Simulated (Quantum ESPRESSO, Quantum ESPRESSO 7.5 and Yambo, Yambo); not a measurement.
# Cu2O (Cuprite): G0W0 on several meshes in Yambo

Wanted: mesh dependence of G0W0 for Cu2O (Cuprite).

Main program and level: Quantum ESPRESSO 7.5 and Yambo 5.3.0; LDA and many-body steps on it, plane waves.

Report form: the programs' logs are mostly left out.

The database entry behind the starting cell differs from later determinations by our own check (0.1 to 0.3 % short, probably kX units), so it need not match the best structure at ambient conditions.

In doubt: a PseudoDojo file used here is known to give poor structures and forces, which bears on pressures, cells, forces and phonons.

## 1. The starting structure

Symmetry: Pn-3m, No. 224, cubic system. Conventional cell: a = 4.260 Å, b = 4.260 Å, c = 4.260 Å, α = 90.00°, β = 90.00°, γ = 90.00°. Cu has 2 O at 1.84 Å nearest. O has 4 Cu at 1.84 Å nearest. Farther neighbours and most contacts between anions are not listed.

The cell and positions come from the Crystallography Open Database and are kept as given unless a step says otherwise.

## 2. Empty states on the mesh, 2×2×2 mesh, 125 bands

This step: Quantum ESPRESSO 7.5; DFT, LDA, plane waves, norm-conserving pseudopotentials.

The sums over transitions need many empty states on a uniform mesh; this step solves for them.

Contents of pw.in:

```
&control
  calculation = 'nscf'
  prefix = 'x'
  outdir = 'o'
  pseudo_dir = 'pseudo'
/
&system
  ibrav = 0
  nat = 6
  ntyp = 2
  ecutwfc = 76.0
  nbnd = 125
  force_symmorphic = .true.
/
&electrons
  conv_thr = 1e-9
  electron_maxstep = 80
  diago_full_acc = .true.
  diago_thr_init = 5e-6
/
ATOMIC_SPECIES
  Cu 63.546 Cu.upf
  O 15.999 O.upf
CELL_PARAMETERS angstrom
  4.2600000000 0.0000000000 0.0000000000
  0.0000000000 4.2600000000 0.0000000000
  0.0000000000 0.0000000000 4.2600000000
ATOMIC_POSITIONS crystal
  Cu 0.2500000000 0.2500000000 0.2500000000
  Cu 0.2500000000 0.7500000000 0.7500000000
  Cu 0.7500000000 0.7500000000 0.2500000000
  Cu 0.7500000000 0.2500000000 0.7500000000
  O 0.0000000000 0.0000000000 0.0000000000
  O 0.5000000000 0.5000000000 0.5000000000
K_POINTS automatic
  2 2 2 0 0 0
```

Command:

```sh
$ OMP_NUM_THREADS=1 mpirun -n 8 pw.x -nk 4 -in pw.in > pw.out
```

It took 3.4 s on 8 MPI ranks of Arm Neoverse V2, shared host; peak memory 0.64 GiB.

This step gave:

| Quantity | Value |
| --- | --- |
| gap | 0.5079 eV |
| k of the valence top | 0, 0, 0 |
| k of the conduction bottom | 0, 0, 0 |
| least direct gap | 0.5079 eV |
| k points computed | 4 |
| lowest point of the top converged band, above the valence top | 52.5594 eV |

On this mesh the gap is 0.508 eV.

The density comes from a self-consistent run that is not shown.

## 3. Conversion and set-up

This step: Yambo 5.3.0; conversion and set-up on LDA, plane waves, norm-conserving pseudopotentials.

The states are converted to the many-body program's format and the q mesh is built.

Command:

```sh
$ (cd o/x.save; p2y > p2y.log; mv SAVE ../..); yambo > setup.log
```

## 4. 2×2×2

Now the one-shot GW correction: screening in the RPA, then the self-energy of the levels asked for.

This step: G0W0 on LDA, plane waves, norm-conserving pseudopotentials.

Contents of gw13.in:

```
HF_and_locXC
gw0
dyson
ppa
em1d
rim_cut
RandQpts= 1000000
RandGvec= 1 RL
EXXRLvcs= 76 Ry
VXCRLvcs= 304 Ry
Chimod= "HARTREE"
% BndsRnXp
 1 | 125 |
%
NGsBlkXp= 9 Ry
% LongDrXp
 1 | 1 | 1 |
%
% GbndRnge
 1 | 125 |
%
DysSolver= "n"
ExtendOut
PPAPntXp= 27.21138 eV
% QPkrange
 1 | 1 | 43 | 46 |
%
```

Command:

```sh
$ OMP_NUM_THREADS=2 mpirun -n 4 yambo -F gw13.in -J gw13 -C gw13 > gw13.log
```

Numbers from this step:

| Item | Value |
| --- | --- |
| G0W0 gap on the points computed | 1.159 eV |
| starting gap on the mesh | 0.5079 eV |
| k of the valence top | 0, 0, 0 |
| k of the conduction bottom | 0, 0, 0 |
| least direct G0W0 gap on the computed points | 1.159 eV |
| Z at the valence top | 0.7286 |
| Z at the conduction bottom | 0.7370 |

The gap on the mesh goes from 0.51 eV to 1.16 eV, a correction of +0.65 eV.

## 5. Empty states on the mesh, 6×6×6 mesh, 125 bands

This step: Quantum ESPRESSO 7.5; DFT, LDA, plane waves, norm-conserving pseudopotentials.

pw.in: that of step 2 with these lines changed.

```diff
@@ -35,2 +35,2 @@
 K_POINTS automatic
-  2 2 2 0 0 0
+  6 6 6 0 0 0
```

Command:

```sh
$ OMP_NUM_THREADS=1 mpirun -n 8 pw.x -nk 4 -in pw.in > pw.out
```

The job ended after 14 s (8 MPI ranks; peak memory 0.64 GiB; 1.8 min of CPU time).

This step gave:

* gap: 0.5079 eV
* k of the valence top: 0, 0, 0
* k of the conduction bottom: 0, 0, 0
* least direct gap: 0.5079 eV
* k points computed: 20
* lowest point of the top converged band, above the valence top: 52.5594 eV

On this mesh the gap is 0.508 eV.

## 6. Conversion and set-up

This step: Yambo 5.3.0; conversion and set-up on LDA, plane waves, norm-conserving pseudopotentials.

Command:

```sh
$ (cd o/x.save; p2y > p2y.log; mv SAVE ../..); yambo > setup.log
```

## 7. 6×6×6

This step: G0W0 on LDA, plane waves, norm-conserving pseudopotentials.

Contents of gw14.in:

```
HF_and_locXC
gw0
dyson
ppa
em1d
rim_cut
RandQpts= 1000000
RandGvec= 1 RL
EXXRLvcs= 76 Ry
VXCRLvcs= 304 Ry
Chimod= "HARTREE"
% BndsRnXp
 1 | 125 |
%
NGsBlkXp= 9 Ry
% LongDrXp
 1 | 1 | 1 |
%
% GbndRnge
 1 | 125 |
%
DysSolver= "n"
ExtendOut
PPAPntXp= 27.21138 eV
% QPkrange
 1 | 1 | 43 | 46 |
%
```

Command:

```sh
$ OMP_NUM_THREADS=2 mpirun -n 4 yambo -F gw14.in -J gw14 -C gw14 > gw14.log
```

This step gave:

```
G0W0 gap on the points computed              : 1.370 eV
starting gap on the mesh                     : 0.5079 eV
k of the valence top                         : 0, 0, 0
k of the conduction bottom                   : 0, 0, 0
least direct G0W0 gap on the computed points : 1.370 eV
Z at the valence top                         : 0.7308
Z at the conduction bottom                   : 0.7395
```

Against G0W0 in Yambo (2×2×2 mesh, 125 bands, screening to 122.5 eV, Godby-Needs plasmon pole), the gap moves by +0.210 eV.

## 8. Side by side

```csv
run,mesh,bands,screening cutoff (eV),DFT gap (eV),gap on the mesh (eV),direct (eV)
2×2×2,2×2×2,125,122.5,0.508,1.159,1.159
6×6×6,6×6×6,125,122.5,0.508,1.370,1.370
```

## 9. Outcome

* 2×2×2: 1.159 eV
* 6×6×6: 1.370 eV
* known limits: not at the basis limit; d shell near the gap, gap tends to lie low; coarse k mesh

**Reading.** 6×6×6: +0.210 eV against 2×2×2. Bands and cutoff are finite, so the gap is not at the basis limit. The miss can reach some tenths of an eV and take either sign; the mesh is an error of its own. In the G0W0 runs levels were corrected at 1 k point alone, so a gap called «on the mesh» is the least over those, and an edge elsewhere would be missed. The 2×2×2 mesh is coarse for this cell, which bears on the long-range parts of exchange and screening. A d shell, filled or nearly so, lies near the gap. One-shot GW converges very slowly in bands there, not always from below, and on a semilocal start the gap tends to come out low; starts rich in exact exchange can overshoot instead.

[Paths, hosts, dates, memory and timing lines, banners, echoed tables and standing remarks are left out of the program output.]

[Logs are printed without paths, hosts, clocks, repeated set-up lines and the standing remarks that a program may print on its own settings, such as how far it seeks lower states.]

[Runs of the session that timed out or met a known fault of the program may be left out.]

[Hosts, paths, dates, database ids (printed as entryN), source tags and the programs' standing remarks are cut or masked in the printed files.]
